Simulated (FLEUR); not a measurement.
# NaFeAs: a list in the functional, part 3 of 3

Two starts of NaFeAs are run at each set of the functional. What moves?

FLEUR MaX-R8.1; several functionals; all-electron FLAPW, Dirac cores, scalar-relativistic bands.

So far, largest spin moment in the muffin-tin sphere (μB): step 2 (rung 1 (LDA (VWN)), start ferro ++, LDA LAPW, FLEUR) 2.37; step 8 (rung 4 (revPBE), start ferro ++, revPBE LAPW, FLEUR) 2.51; step 9 (rung 4 (revPBE), start antiferro +-, revPBE LAPW, FLEUR) 2.33; step 10 (rung 5 (Wu-Cohen GGA), start ferro ++, Wu-Cohen LAPW, FLEUR) 2.44; step 11 (rung 5 (Wu-Cohen GGA), start antiferro +-, Wu-Cohen LAPW, FLEUR) 2.23.

## Step 12: Set 6 (PW91), start ferro ++

File inp.xml:

```
<?xml version="1.0" encoding="UTF-8" standalone="no"?>
<fleurInput fleurInputVersion="0.39">
   <comment>
      NaFeAs
   </comment>
   <calculationSetup>
      <cutoffs Kmax="3.6" Gmax="10.8" GmaxXC="10.8" numbands="0"/>
      <scfLoop itmax="90" minDistance="0.00002" maxIterBroyd="15" imix="Anderson" alpha="0.05" precondParam="0.0" spinf="2.0" sdNocoIR="T"/>
      <coreElectrons ctail="T" frcor="F" kcrel="0" coretail_lmax="0"/>
      <xcFunctional name="pw91" relativisticCorrections="F"/>
      <magnetism jspins="2"/>
      <soc l_soc="F" theta="0.0" phi="0.0" spav="F"/>
      <expertModes spex="0" secvar="F"/>
      <geometryOptimization l_f="F" forcealpha="1.0" forcemix="BFGS" epsdisp="0.00001" epsforce="0.00001"/>
      <ldaU l_linMix="F" mixParam="0.05" spinf="1.0"/>
   </calculationSetup>
   <cell>
      <bzIntegration valenceElectrons="80.0" mode="hist" fermiSmearingEnergy="0.00110248">
         <kPointListSelection listName="default-1"/>
         <xi:include xmlns:xi="http://www.w3.org/2001/XInclude" href="kpts.xml"> </xi:include>
      </bzIntegration>
      <xi:include xmlns:xi="http://www.w3.org/2001/XInclude" href="sym.xml"> </xi:include>
      <bulkLattice scale="1.0">
         <bravaisMatrix>
            <row-1>    7.3260292394899773     0.0000000000000000     0.0000000000000000</row-1>
            <row-2>    0.0000000000000000     7.3260292394899773     0.0000000000000000</row-2>
            <row-3>    0.0000000000000000     0.0000000000000000    13.8368888134948911</row-3>
         </bravaisMatrix>
      </bulkLattice>
   </cell>
   <atomSpecies>
      <species name="Sodium (Na)" element="Na" atomicNumber="11">
         <mtSphere radius="2.8" gridPoints="925" logIncrement="0.012"/>
         <atomicCutoffs lmax="10" lnonsphr="8"/>
         <electronConfig flipSpins="F">
            <coreConfig>(1s1/2)</coreConfig>
            <valenceConfig>(2s1/2) (2p1/2) (2p3/2) (3s1/2)</valenceConfig>
            <stateOccupation state="(3s1/2)" spinUp="0.500000" spinDown="0.500000"/>
         </electronConfig>
         <energyParameters s="3" p="3" d="3" f="4"/>
         <lo type="SCLO" l="0" n="2" eDeriv="0"/>
         <lo type="SCLO" l="1" n="2" eDeriv="0"/>
      </species>
      <species name="Iron (Fe) 2.801" element="Fe" atomicNumber="26">
         <mtSphere radius="2.3" gridPoints="761" logIncrement="0.016"/>
         <atomicCutoffs lmax="8" lnonsphr="6"/>
         <electronConfig flipSpins="F">
            <coreConfig>(1s1/2) (2s1/2) (2p1/2) (2p3/2)</coreConfig>
            <valenceConfig>(3s1/2) (3p1/2) (3p3/2) (4s1/2) (3d3/2) (3d5/2)</valenceConfig>
            <stateOccupation state="(3d3/2)" spinUp="1.4005" spinDown="0.9995"/>
            <stateOccupation state="(3d5/2)" spinUp="3.0" spinDown="0.6"/>
         </electronConfig>
         <energyParameters s="4" p="4" d="3" f="4"/>
         <lo type="SCLO" l="0" n="3" eDeriv="0"/>
         <lo type="SCLO" l="1" n="3" eDeriv="0"/>
      </species>
      <species name="Arsenic (As)" element="As" atomicNumber="33">
         <mtSphere radius="2.3" gridPoints="761" logIncrement="0.016"/>
         <atomicCutoffs lmax="8" lnonsphr="6"/>
         <electronConfig flipSpins="F">
            <coreConfig>(1s1/2) (2s1/2) (2p1/2) (2p3/2) (3s1/2) (3p1/2) (3p3/2)</coreConfig>
            <valenceConfig>(4s1/2) (3d3/2) (3d5/2) (4p1/2) (4p3/2)</valenceConfig>
            <stateOccupation state="(4p1/2)" spinUp="0.500000" spinDown="0.500000"/>
            <stateOccupation state="(4p3/2)" spinUp="1.000000" spinDown="1.000000"/>
         </electronConfig>
         <energyParameters s="4" p="4" d="3" f="4"/>
      </species>
   </atomSpecies>
   <atomGroups>
      <atomGroup species="Sodium (Na)">
         <relPos label="                   1">-1.000/4.000 1.000/4.000 .3571843000</relPos>
         <relPos label="                   2">1.000/4.000 -1.000/4.000 -.3571843000</relPos>
         <force calculate="T" relaxXYZ="TTT"/>
      </atomGroup>
      <atomGroup species="Iron (Fe) 2.801">
         <relPos label="                   3">-1.000/4.000 -1.000/4.000 .0000000000</relPos>
         <relPos label="                   4">1.000/4.000 1.000/4.000 .0000000000</relPos>
         <force calculate="T" relaxXYZ="TTT"/>
      </atomGroup>
      <atomGroup species="Arsenic (As)">
         <relPos label="                   5">1.000/4.000 -1.000/4.000 .2137191700</relPos>
         <relPos label="                   6">-1.000/4.000 1.000/4.000 -.2137191700</relPos>
         <force calculate="T" relaxXYZ="TTT"/>
      </atomGroup>
   </atomGroups>
   <output dos="F" band="F" slice="F">
      <bandDOS minEnergy="-.5*Htr" maxEnergy="0.5*Htr" sigma="0.015" storeEVData="T"/>
      <plotting iplot="0" polar="F">
         <plot TwoD="T" vec1="  1.0  0.0  0.0" vec2="  0.0  1.0  0.0" vec3="  0.0  0.0  1.0" zero="  0.0  0.0  0.0" file="plot"/>
      </plotting>
      <moessbauerParams electricFieldGradient="F" isomerShift="F" coreHyperfine="F" valenceHyperfine="F"/>
   </output>
</fleurInput>
```

File crystal.txt:

```
NaFeAs
&input film=F cartesian=F /
3.87676772000  0.00000000000  0.00000000000
0.00000000000  3.87676772000  0.00000000000
0.00000000000  0.00000000000  7.32216623000
1.8897261246
1.0 1.0 1.0

6
11 0.00000000000  0.50000000000  0.35718430000
11 0.50000000000  0.00000000000  0.64281570000
26 0.00000000000  0.00000000000  0.00000000000 : 2.801
26 0.50000000000  0.50000000000  0.00000000000 : 2.801
33 0.50000000000  0.00000000000  0.21371917000
33 0.00000000000  0.50000000000  0.78628083000

&kpt div1=8 div2=8 div3=4 gamma=T /
```

The run is started by

```console
> OMP_NUM_THREADS=1 inpgen -f crystal.txt > inpgen.log  # inp.xml is then edited as shown
> OMP_NUM_THREADS=1 mpirun -n 4 fleur_MPI > fleur.log
```

Wall time 3.4 min (4 MPI ranks of Arm Neoverse N1, shared host); peak memory 0.37 GiB.

Numbers from this step:

```
free energy                                                       : -201216.1330 eV
program's band gap on this mesh (in a metal only a level spacing) : 0.007132 eV
magnetization                                                     : 4.906 μB
final state                                                       : ferromagnetic, with opposed induced moments
largest moment                                                    : 2.458 μB
```

The largest moment moves by +0.02 μB from set 5, at 0.95 times its CPU time.

## Step 13: Set 6 (PW91), start antiferro +-

inp.xml, as its differences from that of step 12:

```diff
@@ -56,2 +56,15 @@
       </species>
+      <species name="Iron (Fe) -2.801" element="Fe" atomicNumber="26">
+         <mtSphere radius="2.3" gridPoints="761" logIncrement="0.016"/>
+         <atomicCutoffs lmax="8" lnonsphr="6"/>
+         <electronConfig flipSpins="F">
+            <coreConfig>(1s1/2) (2s1/2) (2p1/2) (2p3/2)</coreConfig>
+            <valenceConfig>(3s1/2) (3p1/2) (3p3/2) (4s1/2) (3d3/2) (3d5/2)</valenceConfig>
+            <stateOccupation state="(3d3/2)" spinUp="0.9995" spinDown="1.4005"/>
+            <stateOccupation state="(3d5/2)" spinUp="0.6" spinDown="3.0"/>
+         </electronConfig>
+         <energyParameters s="4" p="4" d="3" f="4"/>
+         <lo type="SCLO" l="0" n="3" eDeriv="0"/>
+         <lo type="SCLO" l="1" n="3" eDeriv="0"/>
+      </species>
       <species name="Arsenic (As)" element="As" atomicNumber="33">
@@ -70,4 +83,4 @@
       <atomGroup species="Sodium (Na)">
-         <relPos label="                   1">-1.000/4.000 1.000/4.000 .3571843000</relPos>
-         <relPos label="                   2">1.000/4.000 -1.000/4.000 -.3571843000</relPos>
+         <relPos label="                   1">.0000000000 1.000/2.000 .3571843000</relPos>
+         <relPos label="                   2">1.000/2.000 .0000000000 -.3571843000</relPos>
          <force calculate="T" relaxXYZ="TTT"/>
@@ -75,4 +88,7 @@
       <atomGroup species="Iron (Fe) 2.801">
-         <relPos label="                   3">-1.000/4.000 -1.000/4.000 .0000000000</relPos>
-         <relPos label="                   4">1.000/4.000 1.000/4.000 .0000000000</relPos>
+         <relPos label="                   3">.0000000000 .0000000000 .0000000000</relPos>
+         <force calculate="T" relaxXYZ="TTT"/>
+      </atomGroup>
+      <atomGroup species="Iron (Fe) -2.801">
+         <relPos label="                   4">1.000/2.000 1.000/2.000 .0000000000</relPos>
          <force calculate="T" relaxXYZ="TTT"/>
@@ -80,4 +96,4 @@
       <atomGroup species="Arsenic (As)">
-         <relPos label="                   5">1.000/4.000 -1.000/4.000 .2137191700</relPos>
-         <relPos label="                   6">-1.000/4.000 1.000/4.000 -.2137191700</relPos>
+         <relPos label="                   5">1.000/2.000 .0000000000 .2137191700</relPos>
+         <relPos label="                   6">.0000000000 1.000/2.000 -.2137191700</relPos>
          <force calculate="T" relaxXYZ="TTT"/>
```

crystal.txt, as its differences from that of step 12:

```diff
@@ -12,3 +12,3 @@
 26 0.00000000000  0.00000000000  0.00000000000 : 2.801
-26 0.50000000000  0.50000000000  0.00000000000 : 2.801
+26 0.50000000000  0.50000000000  0.00000000000 : -2.801
 33 0.50000000000  0.00000000000  0.21371917000
```

The job ended after 11 min (4 MPI ranks; peak memory 0.5 GiB; 43 min of CPU time).

Read from the output:

* free energy: -201216.2406 eV
* program's band gap on this mesh (in a metal only a level spacing): 0.01721 eV
* magnetization: 0 μB
* final state: antiferromagnetic
* largest moment: 2.254 μB

This start lies -53.8 meV a seeded atom from the first, a change of +0.2 meV since set 5; its largest moment is 2.25 μB.

## Step 14: The sets together

List, by row:

```tsv
set	functional	state from the first start	state from the second start	second less first (meV a seeded atom)	moment, first (μB)	moment, second (μB)	CPU time (s), all starts
1	LDA (VWN)	ferromagnetic	antiferromagnetic	-67.27	2.368	2.113	3150
2	PBE	ferromagnetic	antiferromagnetic	-46.81	2.479	2.281	3491
3	PBEsol	ferromagnetic	antiferromagnetic	-47.65	2.466	2.263	2892
4	revPBE	ferromagnetic	antiferromagnetic	-44.86	2.509	2.325	3328
5	Wu-Cohen GGA	ferromagnetic	antiferromagnetic	-53.96	2.442	2.231	3371
6	PW91	ferromagnetic	antiferromagnetic	-53.78	2.458	2.254	3384
```

## Step 15: What came out

| Property | Result |
| --- | --- |
| range of the moment in the table, second start | 2.11 to 2.33 μB |
| range of CPU time | 48 min to 58 min |
| range of the energy difference | -67.3 to -44.9 meV a seeded atom |

What this shows: For the second start the functionals give moments from 2.11 to 2.33 μB and energy differences from -67.3 to -44.9 meV a seeded atom, so the choice is one of physics, not of convergence; all use the same cell, so differences in their own lattice constants don't enter. The second start ends lower on every set. Differences are of free energies, so a wide smearing enters them.

[Logs and program files are shortened in this print: banners, set-up blocks, solver, clock and traceback lines can be left out without a mark of their own.]

[Logs are printed without paths, hosts, clocks, repeated set-up lines and the standing remarks that a program may print on its own settings, such as how far it seeks lower states.]

[Hosts, paths, dates, database ids (printed as entryN), source tags and the programs' standing remarks are cut or masked in the printed files.]

[Where a cell is said to come from a database of computed structures, the database is the Materials Project.]
